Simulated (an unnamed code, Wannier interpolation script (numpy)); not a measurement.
# Strain and the Hall conductivities of TiCo

How sensitive is the Hall response of TiCo to the lattice?

Method: PBE, plane waves, spinors with spin–orbit coupling; Wannier interpolation on the unnamed code's states.

## (1) The starting structure

Symmetry: Pm-3m, No. 221, cubic system. The conventional cell has a = 2.986 Å, b = 2.986 Å, c = 2.986 Å, α = 90.00°, β = 90.00°, γ = 90.00°. Nearest to Ti lie 8 Co at 2.59 Å. Co has 8 Ti at 2.59 Å nearest. Farther neighbours are not listed.

The cell is taken from the Materials Project. The cell comes from a database of computed structures and need not be a phase that has been made.

## (2) The state with spin–orbit coupling, the unnamed code

Without spin–orbit coupling the anomalous Hall conductivity of a collinear magnet vanishes, so the run uses two-component states. It also sets the energy scale for the windows of the Wannier step. With the coupling on, the direction of the moments lowers the symmetry and decides which components may be finite. A path through the zone is solved too, as a test for the model.

Starting order: parallel moments, majority spin along (0.00, 0.00, 1.00).

input.yaml reads:

```yaml
crystal:
  lattice:
    - [2.98611099, 0.0, 0.0]
    - [0.0, 2.98611099, 0.0]
    - [0.0, 0.0, 2.98611099]
  atoms:
    - { symbol: Ti, position: [0.0, 0.0, 0.0] }
    - { symbol: Co, position: [0.5, 0.5, 0.5], spin: 2.0, spin_axis: [0.0, 0.0, 1.0] }
kpoints:
  mp_grid: { grid: [7, 7, 7] }
  band_path:
    path:
      - [0.0, 0.0, 0.0]
      - [0.0, 0.5, 0.0]
      - [0.5, 0.5, 0.0]
      - [0.0, 0.0, 0.0]
      - [0.5, 0.5, 0.5]
      - [0.0, 0.5, 0.0]
    npoints: 15
scf:
  occupations: { method: fermi_dirac, width: 0.05 }
  n_extra_bands: 25
  max_iter: 120
hamiltonian:
  xc: pbe
  pseudopotentials: { kind: nc_fr }
magnetization:
  noncollinear: true
  spin_orbit: true
basis:
  ecutwfc: 1040.0
output:
  write_bands: true
  eigenvalues: true
checkpoint:
  write: ck
```

The run is started by

```
> dft run input.yaml --threads 2 --pin off --max-ram 5120MiB --backend cpu --events-out ev --progress --plain --runs-dir out
```

Numbers of over 12 decimals in the logs are rounded to 6 here.

Log:

```text
Warning: basis.ecutwfc = 1040 eV is below the records' recommended 1306.14654 eV, and the density's cutoff is lower with it unless basis.ecutrho_ratio is high enough to keep the records' density cutoff: compare with a run at a higher cutoff
scf.n_extra_bands = 25 over 29 filled bands (N_el = 29.0): the run solves 54 bands
Engine: dft, aarch64-unknown-linux-gnu
Pseudopotentials: kind: nc_fr
[...]
k-point 0: bands = [... 25 lower, 15.5588, 15.5964, 15.6293, 17.3697, 17.3698, 17.9162, 17.9163, 19.5621, ... 21 higher]
  k-point 1: bands = [... 25 lower, 15.5311, 15.6030, 15.6707, 17.1984, 17.4234, 17.6865, 17.9897, 19.0697, ... 21 higher]
  k-point 2: bands = [... 25 lower, 15.4891, 15.5668, 15.8506, 16.7544, 17.0596, 17.2859, 18.0108, 18.1973, ... 21 higher]
  k-point 39: bands = [... 25 lower, 14.7451, 14.8560, 14.8565, 15.6961, 15.7081, 17.0212, 17.0257, 19.7584, ... 21 higher]
[key lines of the parts left out:]
SCF converged after 17 iterations
Magnetization: |M| = 0.8327 μB,  M = (+0.0000, +0.0000, +0.8327) μB
Free energy (F): -5779.445605 eV
Fermi energy:    16.868095 eV
```

Elapsed: 49 s, on 2 threads of Arm Neoverse V2, shared host; peak memory 0.6 GiB; 96 s of CPU time.

Numbers from this step:

- Fermi energy: 16.87 eV
- magnetization: 0.8327 μB

The run ends ferromagnetic, in the typed pattern.

The cutoff lies under the one recommended for these potentials, to save time; total energies need not be converged at it.

## (3) Overlaps and projections

The dense sums are done on a tight-binding model made from this coarse mesh. The frozen window covers the Fermi energy, where the model has to be best; the outer window reaches high to give the trial orbitals states to project on.

Trial orbitals: Ti 4s, Ti 4p, Ti 3d, Co 4s, Co 4p and Co 3d (36 spinor functions). The windows are counted from the Fermi energy of the run before: outer to 44.3 eV above it, frozen to 3.0 eV.

input.yaml, the sections that differ from step 2:

```yaml
kpoints:
  mp_grid: { grid: [7, 7, 7] }
checkpoint:
  read: ck
  post_process_only: true
output:
  wannier:
    kmesh: [5, 5, 5]
    projections:
      - { species: Ti, l: s, shell: 4 }
      - { species: Ti, l: p, shell: 4 }
      - { species: Ti, l: d, shell: 3 }
      - { species: Co, l: s, shell: 4 }
      - { species: Co, l: p, shell: 4 }
      - { species: Co, l: d, shell: 3 }
    seedname: w
    disentanglement: { window: [8.99, 61.16], frozen_window: [8.99, 19.87] }
# crystal, scf, hamiltonian, magnetization, basis: as in step 2
```

Log:

```text
[...]
Ti: the file doesn't list 4p, so it is added from the neutral free atom
Co: the file doesn't list 4p, so it is added from the neutral free atom
[...]
Crystal: 2 atoms, lattice volume = 26.627 Å³
Basis set: ecut = 1040 eV, 2007 PW (Γ)
Bands: 54, of which v1, the nominal top of the filled ones, is band 29 counted from 1 (28 counted from 0)
Symmetry: 8 space group operations + 8 with time reversal
[...]
--- Band table (eV; the first three rows and the last of 40) ---
  k-point 0: bands = [... 25 lower, 15.5588, 15.5964, 15.6293, 17.3697, 17.3698, 17.9162, 17.9163, 19.5621, ... 21 higher]
  k-point 1: bands = [... 25 lower, 15.5311, 15.6030, 15.6707, 17.1984, 17.4234, 17.6865, 17.9897, 19.0697, ... 21 higher]
  k-point 2: bands = [... 25 lower, 15.4891, 15.5668, 15.8506, 16.7544, 17.0596, 17.2859, 18.0108, 18.1973, ... 21 higher]
  k-point 39: bands = [... 25 lower, 14.7451, 14.8560, 14.8565, 15.6961, 15.7081, 17.0212, 17.0257, 19.7584, ... 21 higher]
[key lines of the parts left out:]
Magnetization: |M| = 0.8327 μB,  M = (+0.0000, -0.0000, +0.8327) μB
Free energy (F): -5779.445605 eV
Fermi energy:    16.868095 eV
```

It took 92 s on 2 threads; peak memory 1.6 GiB; 3 min of CPU time.

The run warns that some states missed the solver's threshold; the test on the path below shows whether that reached the model.

The run wrote the overlaps, projections and energies for the next step.

## (4) Berry-phase sums

Now the model is summed over the zone. Several meshes show the convergence; the finer ones use the symmetry of the state to skip equivalent points.

A script picks the subspace from the projections, lowers the spread by a short descent, and takes spin and orbital operators from the orthonormalised projections. Pairs of states closer than 0.02 eV are damped in the spin and orbital sums (the key broadening serves the optics alone). Meshes are rounded to multiples of the Wannier mesh, and the results are averaged over the point group, which imposes its zeros and equalities. The tops of the windows are set anew from the energies on the Wannier mesh. The key l_leaves_out drops the listed p shells from the orbital operator. Vectors are given as (σ_yz, σ_zx, σ_xy). The axis is that of the majority spin, which the programs print as a positive magnetization (up less down electrons); the magnetic moment of electrons points against their spin, so papers that count along it give the other sign.

berry.in reads:

```
seed = w
model = projections
fermi_energy = 16.86809
temperature = 100
threads = 2
electrons = 13
moments = -0.000 0.000 -0.063  0.000 0.000 0.918
meshes = 15 15 15  35 35 35  55 55 55
reduce_mesh = true
outer_window = 8.99 59.45
frozen_window = 8.99 19.87
subspace_iterations = 15
spread_steps = 150
start = atomic
l_leaves_out = 2 5  # p shells of the metals
broadening = 0.05
plane = -0.5 -0.0 -0.5  1 0 0  0 0 1
plane_points = 61
node_window = 0.2
node_mesh = 14
tight_binding_limit = true
bands_file = bands.tsv
path = 0 0 0  0 0.5 0  0.5 0.5 0  0 0 0  0.5 0.5 0.5  0 0.5 0
check_window = 1.5
```

The run is started by

```
> python berry.py berry.in
```

Log:

```text
Wannier interpolation of Berry-phase quantities

 bands 86, functions 36, k-points 125 (5 5 5), neighbours 6
 states in the outer window: 58 to 68; frozen: 20 to 22
 subspace: Omega_I = 24.6708 A^2 after 15 iterations; least singular value of the projections 5.24e-02; spread descent 49 steps; share on the trial orbitals 0.9890
 total spread 39.8669 A^2
   n      centre (A)                     spread (A^2)
   1    0.0000    0.0000    0.0000     1.4825
   2    0.0000    0.0000    0.0000     1.4863
   3    0.0000    0.0000    0.0000     1.9239
   4    0.0000    0.0000    0.0000     1.9372
   5    0.0000    0.0000    0.0000     1.9239
   6    0.0000    0.0000    0.0000     1.9372
[...]
sums are averaged over 16 operations of the point group (8 with time reversal)
 Fermi level of the model for 13 electrons at 100 K: 16.8854 eV (+17 meV from the typed one)

 bands on the path within 1.5 eV of the Fermi level: miss against the run's own, r.m.s. 13.8 meV, largest 99 meV (1156 levels)
 model ready after 15 s

 anomalous Hall conductivity at the Fermi level (S/cm)
   mesh            T = 0: yz          zx          xy    |  T: yz          zx          xy       seconds   points summed
   15   15   15          0.0         0.0         5.5  |         0.0         0.0        33.5       4.4      3375
   35   35   35          0.0         0.0       320.5  |         0.0         0.0       315.1       6.2      5000
   55   55   55          0.0         0.0       127.8  |         0.0         0.0       128.8      19.5     15750
 mesh 15 15 15: spin Hall z:xy x:yz y:zx      63.3      48.4      12.4; orbital    3477.9    3561.7    3775.4; Nernst   0.000   0.000  -0.486
 mesh 35 35 35: spin Hall z:xy x:yz y:zx     -41.0      88.7     105.8; orbital    3599.5    3694.3    3740.1; Nernst   0.000   0.000   0.462
 mesh 55 55 55: spin Hall z:xy x:yz y:zx      37.3     103.8      98.5; orbital    3518.7    3556.6    3577.3; Nernst   0.000   0.000  -0.050
 without the off-diagonal position elements, mesh 35 35 35, at T:         0.0         0.0       316.3
 largest part removed by the averaging on the shifted mesh 15 15 15 (noise of model and mesh): ahc 10, shc 47, ohc 494

 at the Fermi level, T = 100 K: states below 13.001, density of states 1.574 /eV a cell
 anomalous Nernst conductivity yz zx xy (A/(m K)):     0.000     0.000    -0.050
 plasma energies xx yy zz (eV):    4.878    4.878    4.893
 spin moment of the model (muB):    0.000    0.000    0.882
 orbital moment about the atoms (muB):   0.0000   0.0000   0.0476
 spin Hall conductivity ((hbar/e) S/cm); rows current, columns field
   x         0.0        0.0        0.0
             0.0        0.0      103.8
             0.0      -98.5        0.0
   y         0.0        0.0     -103.8
             0.0        0.0        0.0
            98.5        0.0        0.0
   z         0.0       37.3        0.0
           -37.3        0.0        0.0
             0.0        0.0        0.0
 orbital (atom-centred) Hall conductivity ((hbar/e) S/cm); rows current, columns field
   x         0.0        0.0        0.0
             0.0        0.0     3556.6
             0.0    -3577.3        0.0
   y         0.0        0.0    -3556.6
             0.0        0.0        0.0
          3577.3        0.0        0.0
   z         0.0     3518.7        0.0
         -3518.7        0.0        0.0
             0.0        0.0        0.0
[...]
curvature map on 61 x 61 points: largest |Omega| x y z (A^2)       48.7        0.0      125.7

 touching points of neighbouring bands within 0.2 eV: 22 found (7 s; the search isn't exhaustive)
    k (fractional)              lower band  E-EF (eV)  Chern number
  -0.4959  -0.4959   0.5000       15       0.048 line or unresolved
  -0.4959   0.4959  -0.5000       15       0.048 line or unresolved
  -0.4403  -0.5000  -0.1227       12      -0.191 line or unresolved
   0.0000  -0.1322  -0.3525       13      -0.077 line or unresolved
  -0.1322   0.0000  -0.3525       13      -0.077 line or unresolved
  -0.3526   0.0000  -0.1322       13      -0.078 line or unresolved
   0.0000  -0.3526  -0.1322       13      -0.078 line or unresolved
  -0.3311   0.1042   0.0000       14       0.096 line or unresolved
   0.1042  -0.3311   0.0000       14       0.096 line or unresolved
   0.4959  -0.4959  -0.5000       15       0.048 line or unresolved
   0.4959   0.4959   0.5000       15       0.048 line or unresolved
   0.0000   0.1322   0.3525       13      -0.077 line or unresolved
   0.3526   0.0000   0.1322       13      -0.078 line or unresolved
   0.0000   0.3526   0.1322       13      -0.078 line or unresolved
   0.0000  -0.1322   0.3525       13      -0.077 line or unresolved
  -0.1322   0.0000   0.3525       13      -0.077 line or unresolved
   0.0000   0.3526  -0.1322       13      -0.078 line or unresolved
   0.3526   0.0000  -0.1322       13      -0.078 line or unresolved
   0.0000   0.1322  -0.3525       13      -0.077 line or unresolved
   0.1322   0.0000  -0.3525       13      -0.077 line or unresolved
   0.0000  -0.3526   0.1322       13      -0.078 line or unresolved
  -0.3526   0.0000   0.1322       13      -0.078 line or unresolved

 done after 63 s
```

The job ended after 64 s (2 threads; peak memory 0.57 GiB; 1.7 min of CPU time).

The model follows the run's bands within 1.5 eV of the Fermi energy to 14 meV r.m.s. and 99 meV at worst, inside the 50 and 400 meV that were set as limits.

On the meshes from coarse to fine the Hall conductivity along the spin axis at 100 K reads 33, 315 and 129 S/cm. The last step changes it by about 145 %, so the sum is not converged.

On the meshes from coarse to fine the spin Hall component z:xy at 100 K reads 63, -41 and 37 (hbar/e) S/cm. The last step changes it by about 210 %, so the sum is not converged.

T = 100 K, mesh [55, 55, 55]. The anomalous Hall conductivity, xy by shift of the Fermi energy, zero at the neutral filling:

| shift of the Fermi energy (eV) | anomalous Hall conductivity, xy (S/cm) |
| --- | --- |
| -1.50 | 1060 |
| -1.40 | 114 |
| -1.30 | -124 |
| -1.20 | -51.8 |
| -1.10 | -3.1 |
| -1.00 | -320 |
| -0.90 | -139 |
| -0.80 | -71.1 |
| -0.65 | -25 |
| -0.55 | -216 |
| -0.45 | -195 |
| -0.35 | -123 |
| -0.25 | -152 |
| -0.15 | -41.7 |
| -0.05 | 50.7 |
| 0.00 | 129 |
| 0.05 | 98.4 |
| 0.15 | 133 |
| 0.25 | 458 |
| 0.35 | 424 |
| 0.45 | 388 |
| 0.55 | 293 |
| 0.65 | 13.4 |
| 0.80 | 213 |
| 0.90 | 253 |
| 1.00 | 231 |
| 1.10 | 436 |
| 1.20 | -648 |
| 1.30 | 578 |
| 1.40 | 182 |
| 1.50 | 602 |

T = 100 K, mesh [55, 55, 55]. The spin Hall conductivity, z:xy by shift of the Fermi energy, zero at the neutral filling:

| shift of the Fermi energy (eV) | spin Hall conductivity, z:xy ((hbar/e) S/cm) |
| --- | --- |
| -1.50 | 653 |
| -1.40 | 181 |
| -1.35 | 106 |
| -1.25 | 118 |
| -1.20 | 163 |
| -1.10 | 220 |
| -1.00 | 278 |
| -0.95 | 261 |
| -0.85 | 157 |
| -0.75 | 117 |
| -0.70 | 106 |
| -0.60 | 114 |
| -0.55 | 135 |
| -0.45 | 147 |
| -0.35 | 104 |
| -0.30 | 105 |
| -0.20 | 96.6 |
| -0.10 | 65.8 |
| -0.05 | 44.7 |
| 0.00 | 37.3 |
| 0.05 | 29.5 |
| 0.10 | 8.5 |
| 0.20 | 60.5 |
| 0.30 | 177 |
| 0.35 | 137 |
| 0.45 | 229 |
| 0.55 | 111 |
| 0.60 | 95.1 |
| 0.70 | 70.5 |
| 0.75 | 61.2 |
| 0.85 | 46.6 |
| 0.95 | 213 |
| 1.00 | 33.6 |
| 1.10 | 81.4 |
| 1.20 | -170 |
| 1.25 | -214 |
| 1.35 | -126 |
| 1.40 | -46.2 |
| 1.50 | -87.5 |

## (5) Self-consistent run, the unnamed code

The cell is changed (volume strain -0.060, counted from the unstrained cell), and the chain is run anew.

Starting order: parallel moments, majority spin along (0.00, 0.00, 1.00).

The cell differs from the one that the last finished run ended in (a 2.986 → 2.925 Å, b 2.986 → 2.925 Å, c 2.986 → 2.925 Å).

input.yaml, the sections that differ from step 3:

```yaml
crystal:
  lattice:
    - [2.92515284, 0.0, 0.0]
    - [0.0, 2.92515284, 0.0]
    - [0.0, 0.0, 2.92515284]
  atoms:
    - { symbol: Ti, position: [0.0, 0.0, 0.0] }
    - { symbol: Co, position: [0.5, 0.5, 0.5], spin: 2.0, spin_axis: [0.0, 0.0, 1.0] }
kpoints:
  mp_grid: { grid: [7, 7, 7] }
  band_path:
    path:
      - [0.0, 0.0, 0.0]
      - [0.0, 0.5, 0.0]
      - [0.5, 0.5, 0.0]
      - [0.0, 0.0, 0.0]
      - [0.5, 0.5, 0.5]
      - [0.0, 0.5, 0.0]
    npoints: 15
output:
  write_bands: true
  eigenvalues: true
checkpoint:
  write: ck
# scf, hamiltonian, magnetization, basis: as in step 3
```

The run is started by

```
> dft run input.yaml --threads 2 --pin off --max-ram 5120MiB --backend cpu --events-out ev --progress --plain --runs-dir out
```

Log:

```text
[...]
Crystal: 2 atoms, lattice volume = 25.029 Å³
Basis set: ecut = 1040 eV, 1935 PW (Γ)
Bands: 54, of which v1, the nominal top of the filled ones, is band 29 counted from 1 (28 counted from 0)
Symmetry: 8 space group operations + 8 with time reversal
[...]
k-points: 40 of 343 (time reversal used)
[...]
k-point 0: bands = [... 25 lower, 16.6954, 16.7336, 16.7665, 18.6947, 18.6947, 19.2295, 19.2295, 21.0442, ... 21 higher]
  k-point 1: bands = [... 25 lower, 16.6697, 16.7425, 16.8149, 18.4997, 18.7638, 18.9813, 19.3159, 20.4993, ... 21 higher]
  k-point 2: bands = [... 25 lower, 16.6249, 16.7049, 17.0102, 17.9839, 18.2978, 18.6642, 19.3488, 19.5386, ... 21 higher]
  k-point 39: bands = [... 25 lower, 15.8943, 15.9731, 15.9737, 16.9815, 16.9933, 18.2280, 18.2329, 21.2844, ... 21 higher]
[key lines of the parts left out:]
SCF converged after 19 iterations
Magnetization: |M| = 0.8088 μB,  M = (-0.0000, +0.0000, +0.8088) μB
Free energy (F): -5779.390293 eV
Fermi energy:    18.143494 eV
```

The job ended after 45 s (2 threads; peak memory 0.58 GiB).

This step gave:

| Quantity | Value |
| --- | --- |
| Fermi energy | 18.14 eV |
| magnetization | 0.8088 μB |

The run ends ferromagnetic, in the typed pattern.

## (6) Overlaps and projections

The Wannier step is made anew for this run.

Trial orbitals: Ti 4s, Ti 4p, Ti 3d, Co 4s, Co 4p and Co 3d (36 spinor functions). The windows are counted from the Fermi energy of the run before: outer to 46.2 eV above it, frozen to 3.0 eV.

input.yaml, the sections that differ from step 5:

```yaml
kpoints:
  mp_grid: { grid: [7, 7, 7] }
checkpoint:
  read: ck
  post_process_only: true
output:
  wannier:
    kmesh: [5, 5, 5]
    projections:
      - { species: Ti, l: s, shell: 4 }
      - { species: Ti, l: p, shell: 4 }
      - { species: Ti, l: d, shell: 3 }
      - { species: Co, l: s, shell: 4 }
      - { species: Co, l: p, shell: 4 }
      - { species: Co, l: d, shell: 3 }
    seedname: w
    disentanglement: { window: [10.03, 64.3], frozen_window: [10.03, 21.14] }
# crystal, scf, hamiltonian, magnetization, basis: as in step 5
```

Log:

```text
[...]
Ti: the file doesn't list 4p, so it is added from the neutral free atom
Co: the file doesn't list 4p, so it is added from the neutral free atom
[...]
Crystal: 2 atoms, lattice volume = 25.029 Å³
Basis set: ecut = 1040 eV, 1935 PW (Γ)
Bands: 54, of which v1, the nominal top of the filled ones, is band 29 counted from 1 (28 counted from 0)
Symmetry: 8 space group operations + 8 with time reversal
[...]
--- Band table (eV; the first three rows and the last of 40) ---
  k-point 0: bands = [... 25 lower, 16.6954, 16.7336, 16.7665, 18.6947, 18.6947, 19.2295, 19.2295, 21.0442, ... 21 higher]
  k-point 1: bands = [... 25 lower, 16.6697, 16.7425, 16.8149, 18.4997, 18.7638, 18.9813, 19.3159, 20.4993, ... 21 higher]
  k-point 2: bands = [... 25 lower, 16.6249, 16.7049, 17.0102, 17.9839, 18.2978, 18.6642, 19.3488, 19.5386, ... 21 higher]
  k-point 39: bands = [... 25 lower, 15.8943, 15.9731, 15.9737, 16.9815, 16.9933, 18.2280, 18.2329, 21.2844, ... 21 higher]
[key lines of the parts left out:]
Magnetization: |M| = 0.8088 μB,  M = (-0.0000, +0.0000, +0.8088) μB
Free energy (F): -5779.390293 eV
Fermi energy:    18.143494 eV
```

Elapsed: 88 s, on 2 threads; peak memory 1.5 GiB.

The run warns that some states missed the solver's threshold; the test on the path below shows whether that reached the model.

The run wrote the overlaps, projections and energies for the next step.

(Continued in part 2 of 2.)

[Logs and program files are shortened in this print: banners, set-up blocks, solver, clock and traceback lines can be left out without a mark of their own.]

[Logs are printed without paths, hosts, clocks, repeated set-up lines and the standing remarks that a program may print on its own settings, such as how far it seeks lower states.]

[Hosts, paths, dates, database ids (printed as entryN), source tags and the programs' standing remarks are cut or masked in the printed files.]

[Where a cell is said to come from a database of computed structures, the database is the Materials Project.]

[Lattice constants of own cells that a recipe calls measured were typed without a cited source.]
